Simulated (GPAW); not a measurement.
# AlP: what the settings do to the optical spectrum

Settings are changed, step by step, from a base run on AlP. The cell comes from an older database entry, whose edges can differ from later determinations, mostly by under a per cent.

Calculated with GPAW 26.7.0; DFT, PBE, plane-wave PAW (GPAW data sets), scalar-relativistic, RPA, optical limit.

The database entry behind the starting cell differs from later determinations by our own check (0.1 to 0.3 % short, probably kX units), so it need not match the best structure at ambient conditions.

### Step 1. Set-up

It takes space group F-43m (No. 216, cubic). Conventional cell: a = 5.451 Å, b = 5.451 Å, c = 5.451 Å, α = 90.00°, β = 90.00°, γ = 90.00°. P has 4 Al at 2.36 Å nearest. Nearest to Al lie 4 P at 2.36 Å. Farther neighbours are not listed.

Structure file:

```cif
data_structure
_symmetry_space_group_name_H-M 'F-43m'
_symmetry_Int_Tables_number 216
_cell_length_a 5.4510
_cell_length_b 5.4510
_cell_length_c 5.4510
_cell_angle_alpha 90.000
_cell_angle_beta 90.000
_cell_angle_gamma 90.000
_cell_volume 161.97
loop_
_atom_site_label
_atom_site_type_symbol
_atom_site_symmetry_multiplicity
_atom_site_Wyckoff_symbol
_atom_site_fract_x
_atom_site_fract_y
_atom_site_fract_z
_atom_site_occupancy
P1 P 4 c 0.25000 0.25000 0.25000 1
Al1 Al 4 a 0.00000 0.00000 0.00000 1
```

### Step 2. Bands for the response

At the fixed density, many empty bands are solved on the mesh of the response, since the spectrum sums over them.

This step: DFT, PBE, plane-wave PAW (GPAW data sets), scalar-relativistic, bands at fixed density (GPAW 26.7.0).

Contents of nscf.py:

```python
from ase.dft.bandgap import bandgap
from gpaw import GPAW, FermiDirac

calc = GPAW('gs.gpw').fixed_density(kpts={'size': (13, 13, 13), 'gamma': True}, nbands=34, convergence={'bands': 28},
                                    occupations=FermiDirac(0.001), txt='nscf.txt')
print('gap (eV)', bandgap(calc, output=None)[0])
print('direct gap (eV)', bandgap(calc, direct=True, output=None)[0])
print('top band over the Fermi level (eV)', min(calc.get_eigenvalues(kpt=k)[27] for k in range(len(calc.get_ibz_k_points()))) - calc.get_fermi_level())
calc.write('full.gpw', mode='all')
```

Started as:

```sh
> OMP_NUM_THREADS=1 python nscf.py
```

Numbers of over 12 decimals in the logs are rounded to 6 here.

Log:

```text
Diagonalizing LCAO Hamiltonian
Converting LCAO to pw mode
convergence criteria:
- Maximum integral of absolute [eigenst]ate change: 4e-08 eV^2 / valence electron
maximum number of iterations: 150

SCF iterations
|iter     |      energy | eigst |  dens |
|iter:   1||             | +3.66 |       |
|iter:   2||             | +1.95 |       |
|iter:   3||             | -0.01 |       |
[...]
|iter:   8||             | -6.26 |       |
|iter:   9||             | -7.03 |       |
|iter:  10||             | -7.62c|       |
SCF steps: 10
  __  _  _
 | _ |_)|_||  |
 |__||  | ||/\| - 26.7.0

Versions:
  Python: 3.12.14
  ASE:    3.29.0
  Numpy:  2.5.5
  Scipy:  1.18.1
  Libxc:  7.0.0

Input parameters:
  mode=PW(ecut=550.0),
  convergence={'bands': 28},
  gpts=array([21, 21, 21]),
  kpts=MonkhorstPack(size=(13, 13, 13), gamma=True),
  maxiter=150,
  nbands=34,
  occupations=Occupations(name='fermi-dirac', width=0.001, fixmagmom=False),
  parallel={},
  xc=XC(name='PBE')

--- standard output ---
gap (eV) 1.605242
direct gap (eV) 3.343339
top band over the Fermi level (eV) 29.688657
```

Run time: 68 s. Hardware: 1 thread of Arm Neoverse V1, shared host; peak memory 0.21 GiB.

Numbers from this step:

- gap on the k-mesh: 1.605 eV
- direct gap on the mesh: 3.343 eV

### Step 3. Dielectric function, RPA

Transitions between filled and empty bands, summed over the zone, give the optical response, so mesh, band count and broadening shape it.

The induced potential is part of this response.

This step: DFT, PBE, plane-wave PAW (GPAW data sets), scalar-relativistic, RPA, optical limit (GPAW 26.7.0).

Contents of df.py:

```python
from gpaw.response.df import DielectricFunction

df = DielectricFunction('full.gpw', frequencies={'type': 'nonlinear', 'domega0': 0.03, 'omega2': 8},
                        ecut=70,
                        eta=0.12,
                        nbands=28,
                        txt='df.txt')
for direction in ['x']:
    df.get_dielectric_function(xc='RPA', direction=direction, filename=f'df_{direction}.csv')
```

Started as:

```sh
> OMP_NUM_THREADS=1 python df.py
```

Log:

```text
Using integrator: PointIntegrator
NonLinearFrequencyDescriptor(from 0.000 to 47.973 eV, 460 points)
Nonperiodic BCs:  [False False False]
Using integrator: PointIntegrator
NonLinearFrequencyDescriptor(from 0.000 to 47.973 eV, 460 points)
Nonperiodic BCs:  [False False False]

Calculating chi0 body with:
    Ground state adapter containing:
    Number of spins: 1
    Number of kpoints: 2197
    Number of irreducible kpoints: 84
    Number of completely occupied states: 4
    Number of partially occupied states: 4

    Linear response parametrization:
    q_c: [0.0, 0.0, 0.0]
[...]
Calculating chi0 optical extensions with:
    Ground state adapter containing:
    Number of spins: 1
    Number of kpoints: 2197
    Number of irreducible kpoints: 84
    Number of completely occupied states: 4
    Number of partially occupied states: 4

    Linear response parametrization:
    Number of frequency points: 460
    Planewave cutoff: 70.0
    Number of bands: 28
    Number of planewaves: 59
    Broadening (eta): 0.12
Integrating chi0 head and wings.

Symmetries of q_c:
    Direct symmetries (Uq -> q): 24
    Indirect symmetries (TUq -> q): 24
In total 48 allowed symmetries.

84 groups of equivalent kpoints. 96.176604% reduction.

Integral kind: spectral function wings
```

Run time: 7.7 s. Hardware: 1 thread; peak memory 0.27 GiB.

Numbers from this step:

| Quantity | Value |
| --- | --- |
| electronic dielectric constant ε∞, mean over x, y and z (by symmetry where fewer were run) | 7.463 |
| main peak of Im epsilon, first axis | 4.628 eV |

Values under the direct gap are tails of Lorentzian lines. Im ε, E ∥ x against photon energy; read off at these points:

photon energy (eV), Im ε, E ∥ x and a bar:
```
     0.00        0.0 
     0.50        0.0 
     1.00        0.1 
     1.50        0.1 
     2.00        0.2 
     2.50        0.3 
     3.00        0.7 #
     3.50        2.8 ####
     4.00       12.2 ################
     4.50       21.2 ###########################
     4.61       23.5 ##############################
     5.00       15.1 ###################
     5.50       12.1 ###############
     6.00        7.7 ##########
     6.50        6.9 #########
     7.00        5.1 ######
     7.50        4.5 ######
     8.00        2.9 ####
     8.50        3.1 ####
     9.00        2.6 ###
     9.50        2.0 ###
    10.00        1.7 ##
    10.50        1.4 ##
    11.00        1.5 ##
    11.50        0.8 #
    12.00        0.8 #
    12.50        0.6 #
    13.00        0.7 #
    13.50        0.4 #
```

The Im ε, E ∥ x has its highest peak at 4.61 eV. 

### Step 4. Scissors of 2 eV

A scissors shift moves all empty bands up rigidly, as a cheap stand-in for the quasiparticle correction.

Edit df.py of step 3 so:

```diff
@@ -6,2 +6,3 @@
                         nbands=28,
+                        eshift=2,
                         txt='df.txt')
```

Started as:

```sh
> OMP_NUM_THREADS=1 python df.py
```

Log:

```text
Using integrator: PointIntegrator
NonLinearFrequencyDescriptor(from 0.000 to 47.973 eV, 460 points)
Nonperiodic BCs:  [False False False]
Using integrator: PointIntegrator
NonLinearFrequencyDescriptor(from 0.000 to 47.973 eV, 460 points)
Nonperiodic BCs:  [False False False]

Calculating chi0 body with:
    Ground state adapter containing:
    Number of spins: 1
    Number of kpoints: 2197
    Number of irreducible kpoints: 84
    Number of completely occupied states: 4
    Number of partially occupied states: 4

    Linear response parametrization:
    q_c: [0.0, 0.0, 0.0]
[...]
Calculating chi0 optical extensions with:
    Ground state adapter containing:
    Number of spins: 1
    Number of kpoints: 2197
    Number of irreducible kpoints: 84
    Number of completely occupied states: 4
    Number of partially occupied states: 4

    Linear response parametrization:
    Number of frequency points: 460
    Planewave cutoff: 70.0
    Number of bands: 28
    Number of planewaves: 59
    Broadening (eta): 0.12
Integrating chi0 head and wings.

Symmetries of q_c:
    Direct symmetries (Uq -> q): 24
    Indirect symmetries (TUq -> q): 24
In total 48 allowed symmetries.

84 groups of equivalent kpoints. 96.176604% reduction.

Integral kind: spectral function wings
```

Wall time 7.7 s (1 thread); peak memory 0.27 GiB.

Numbers from this step:

- electronic dielectric constant ε∞, mean over x, y and z (by symmetry where fewer were run): 5.749
- main peak of Im epsilon, first axis: 6.628 eV

The runs together. The Im ε by photon energy; read off at these points:

```
photon energy (eV)  base run  scissors of 2 eV
              0.00         0                 0
              0.50    0.0317            0.0111
              1.00    0.0681            0.0229
              1.50     0.116            0.0363
              2.00     0.190            0.0525
              2.50     0.326            0.0734
              3.00     0.668             0.102
              3.50      2.77             0.145
              4.00      12.2             0.215
              4.50      21.2             0.348
              4.61      23.5             0.394
              5.00      15.1             0.690
              5.50      12.1              2.82
              6.00      7.74              12.2
              6.50      6.90              21.3
              6.60      6.79              23.5
              7.00      5.07              15.3
              7.50      4.52              12.3
              8.00      2.85              7.90
              8.50      3.06              7.08
              9.00      2.56              5.23
              9.50      1.96              4.67
             10.00      1.69              2.95
             10.50      1.37              3.14
             11.00      1.45              2.66
             11.50     0.771              2.05
             12.00     0.821              1.76
             12.50     0.603              1.44
             13.00     0.687              1.52
             13.50     0.429             0.819
```

ε∞ goes from 7.46 to 5.75 and the main peak goes from 4.63 to 6.63 eV, at about the same cost with the bands' step included (this step alone took 7.7 s, against 7.7 s).

### Step 5. Scissors of 3 eV

Edit df.py of step 4 so:

```diff
@@ -6,3 +6,3 @@
                         nbands=28,
-                        eshift=2,
+                        eshift=3,
                         txt='df.txt')
```

Started as:

```sh
> OMP_NUM_THREADS=1 python df.py
```

Log:

```text
Using integrator: PointIntegrator
NonLinearFrequencyDescriptor(from 0.000 to 47.973 eV, 460 points)
Nonperiodic BCs:  [False False False]
Using integrator: PointIntegrator
NonLinearFrequencyDescriptor(from 0.000 to 47.973 eV, 460 points)
Nonperiodic BCs:  [False False False]

Calculating chi0 body with:
    Ground state adapter containing:
    Number of spins: 1
    Number of kpoints: 2197
    Number of irreducible kpoints: 84
    Number of completely occupied states: 4
    Number of partially occupied states: 4

    Linear response parametrization:
    q_c: [0.0, 0.0, 0.0]
[...]
Calculating chi0 optical extensions with:
    Ground state adapter containing:
    Number of spins: 1
    Number of kpoints: 2197
    Number of irreducible kpoints: 84
    Number of completely occupied states: 4
    Number of partially occupied states: 4

    Linear response parametrization:
    Number of frequency points: 460
    Planewave cutoff: 70.0
    Number of bands: 28
    Number of planewaves: 59
    Broadening (eta): 0.12
Integrating chi0 head and wings.

Symmetries of q_c:
    Direct symmetries (Uq -> q): 24
    Indirect symmetries (TUq -> q): 24
In total 48 allowed symmetries.

84 groups of equivalent kpoints. 96.176604% reduction.

Integral kind: spectral function wings
```

Elapsed: 7.7 s, on 1 thread; peak memory 0.27 GiB.

Numbers from this step:

| Quantity | Value |
| --- | --- |
| electronic dielectric constant ε∞, mean over x, y and z (by symmetry where fewer were run) | 5.205 |
| main peak of Im epsilon, first axis | 7.628 eV |

The runs together. The Im ε by photon energy; read off at these points:

```
photon energy (eV)  base run  scissors of 3 eV
              0.00         0                 0
              0.50    0.0317           0.00739
              1.00    0.0681            0.0151
              1.50     0.116            0.0237
              2.00     0.190            0.0335
              2.50     0.326            0.0454
              3.00     0.668            0.0603
              3.50      2.77            0.0803
              4.00      12.2             0.108
              4.50      21.2             0.150
              4.61      23.5             0.163
              5.00      15.1             0.220
              5.50      12.1             0.353
              6.00      7.74             0.695
              6.50      6.90              2.82
              7.00      5.07              12.2
              7.50      4.52              21.3
              7.61      3.88              23.7
              8.00      2.85              15.3
              8.50      3.06              12.3
              9.00      2.56              7.96
              9.50      1.96              7.09
             10.00      1.69              5.27
             10.50      1.37              4.70
             11.00      1.45              2.98
             11.50     0.771              3.17
             12.00     0.821              2.69
             12.50     0.603              2.07
             13.00     0.687              1.79
             13.50     0.429              1.47
```

ε∞ goes from 7.46 to 5.20 and the main peak goes from 4.63 to 7.63 eV, at about the same cost with the bands' step included (this step alone took 7.7 s, against 7.7 s).

### Step 6. ALDA kernel

The adiabatic LDA kernel adds short-range exchange and correlation to the response; in crystals it binds no excitons.

This step: DFT, PBE, plane-wave PAW (GPAW data sets), scalar-relativistic, linear-response TDDFT with the ALDA kernel, optical limit (GPAW 26.7.0).

Contents of df.py:

```python
from gpaw.response.df import DielectricFunction

df = DielectricFunction('full.gpw', frequencies={'type': 'nonlinear', 'domega0': 0.03, 'omega2': 8},
                        ecut=70,
                        eta=0.12,
                        nbands=28,
                        txt='df.txt')
for direction in ['x']:
    df.get_dielectric_function(xc='ALDA', direction=direction, filename=f'df_{direction}.csv')
```

Started as:

```sh
> OMP_NUM_THREADS=1 python df.py
```

Log:

```text
Using integrator: PointIntegrator
NonLinearFrequencyDescriptor(from 0.000 to 47.973 eV, 460 points)
Nonperiodic BCs:  [False False False]
Using integrator: PointIntegrator
NonLinearFrequencyDescriptor(from 0.000 to 47.973 eV, 460 points)
Nonperiodic BCs:  [False False False]

Calculating chi0 body with:
    Ground state adapter containing:
    Number of spins: 1
    Number of kpoints: 2197
    Number of irreducible kpoints: 84
    Number of completely occupied states: 4
    Number of partially occupied states: 4

    Linear response parametrization:
    q_c: [0.0, 0.0, 0.0]
[...]
Calculating chi0 optical extensions with:
    Ground state adapter containing:
    Number of spins: 1
    Number of kpoints: 2197
    Number of irreducible kpoints: 84
    Number of completely occupied states: 4
    Number of partially occupied states: 4

    Linear response parametrization:
    Number of frequency points: 460
    Planewave cutoff: 70.0
    Number of bands: 28
    Number of planewaves: 59
    Broadening (eta): 0.12
Integrating chi0 head and wings.

Symmetries of q_c:
    Direct symmetries (Uq -> q): 24
    Indirect symmetries (TUq -> q): 24
In total 48 allowed symmetries.

84 groups of equivalent kpoints. 96.176604% reduction.

Integral kind: spectral function wings
```

Wall time 8.7 s (1 thread); peak memory 0.47 GiB.

Read-outs, printed or worked out from the files:

| Quantity | Value |
| --- | --- |
| electronic dielectric constant ε∞, mean over x, y and z (by symmetry where fewer were run) | 7.931 |
| main peak of Im epsilon, first axis | 4.597 eV |

The runs together. Table of Im ε by photon energy; read off at these points:

```
photon energy (eV)  base run  ALDA kernel
              0.00         0            0
              0.50    0.0317       0.0352
              1.00    0.0681       0.0759
              1.50     0.116        0.130
              2.00     0.190        0.214
              2.50     0.326        0.370
              3.00     0.668        0.770
              3.50      2.77         3.29
              4.00      12.2         14.8
              4.50      21.2         24.5
              4.61      23.5         26.0
              5.00      15.1         15.5
              5.50      12.1         12.5
              6.00      7.74         7.77
              6.50      6.90         6.96
              7.00      5.07         4.94
              7.50      4.52         4.30
              8.00      2.85         2.81
              8.50      3.06         3.05
              9.00      2.56         2.53
              9.50      1.96         1.84
             10.00      1.69         1.61
             10.50      1.37         1.26
             11.00      1.45         1.32
             11.50     0.771        0.694
             12.00     0.821        0.765
             12.50     0.603        0.560
             13.00     0.687        0.614
             13.50     0.429        0.382
```

ε∞ goes from 7.46 to 7.93 and the main peak goes from 4.63 to 4.60 eV, at about the same cost with the bands' step included (this step alone took 8.7 s, against 7.7 s).

### Step 7. ALDA kernel with scissors of 0.5 eV

ALDA on top of RPA lets exchange and correlation respond too.

Edit df.py of step 6 so:

```diff
@@ -6,2 +6,3 @@
                         nbands=28,
+                        eshift=0.5,
                         txt='df.txt')
```

Started as:

```sh
> OMP_NUM_THREADS=1 python df.py
```

Log:

```text
Using integrator: PointIntegrator
NonLinearFrequencyDescriptor(from 0.000 to 47.973 eV, 460 points)
Nonperiodic BCs:  [False False False]
Using integrator: PointIntegrator
NonLinearFrequencyDescriptor(from 0.000 to 47.973 eV, 460 points)
Nonperiodic BCs:  [False False False]

Calculating chi0 body with:
    Ground state adapter containing:
    Number of spins: 1
    Number of kpoints: 2197
    Number of irreducible kpoints: 84
    Number of completely occupied states: 4
    Number of partially occupied states: 4

    Linear response parametrization:
    q_c: [0.0, 0.0, 0.0]
[...]
Calculating chi0 optical extensions with:
    Ground state adapter containing:
    Number of spins: 1
    Number of kpoints: 2197
    Number of irreducible kpoints: 84
    Number of completely occupied states: 4
    Number of partially occupied states: 4

    Linear response parametrization:
    Number of frequency points: 460
    Planewave cutoff: 70.0
    Number of bands: 28
    Number of planewaves: 59
    Broadening (eta): 0.12
Integrating chi0 head and wings.

Symmetries of q_c:
    Direct symmetries (Uq -> q): 24
    Indirect symmetries (TUq -> q): 24
In total 48 allowed symmetries.

84 groups of equivalent kpoints. 96.176604% reduction.

Integral kind: spectral function wings
```

Wall time 8.8 s (1 thread); peak memory 0.47 GiB.

This step gave:

* electronic dielectric constant ε∞, mean over x, y and z (by symmetry where fewer were run): 7.324
* main peak of Im epsilon, first axis: 5.100 eV

The runs together. The Im ε by photon energy; read off at these points:

```
photon energy (eV)  base run  ALDA kernel with scissors of 0.5 eV
              0.00         0                                    0
              0.50    0.0317                               0.0258
              1.00    0.0681                               0.0548
              1.50     0.116                               0.0912
              2.00     0.190                                0.142
              2.50     0.326                                0.224
              3.00     0.668                                0.378
              3.50      2.77                                0.777
              4.00      12.2                                 3.31
              4.50      21.2                                 14.8
              4.61      23.5                                 16.9
              5.00      15.1                                 24.5
              5.08      14.2                                 25.9
              5.50      12.1                                 15.5
              6.00      7.74                                 12.5
              6.50      6.90                                 7.79
              7.00      5.07                                 6.99
              7.50      4.52                                 4.96
              8.00      2.85                                 4.34
              8.50      3.06                                 2.82
              9.00      2.56                                 3.07
              9.50      1.96                                 2.55
             10.00      1.69                                 1.85
             10.50      1.37                                 1.63
             11.00      1.45                                 1.28
             11.50     0.771                                 1.33
             12.00     0.821                                0.705
             12.50     0.603                                0.775
             13.00     0.687                                0.566
             13.50     0.429                                0.620
```

ε∞ goes from 7.46 to 7.32 and the main peak goes from 4.63 to 5.10 eV, at about the same cost with the bands' step included (this step alone took 8.8 s, against 7.7 s). Kernel and scissors change together here, so their effects are mixed.

(Part 1 of 2 ends here.)

[Machine, clock and banner lines and Python warnings are left out of the logs.]

[Logs are printed without paths, hosts, clocks, repeated set-up lines and the standing remarks that a program may print on its own settings, such as how far it seeks lower states.]

[Hosts, paths, dates, database ids (printed as entryN), source tags and the programs' standing remarks are cut or masked in the printed files.]
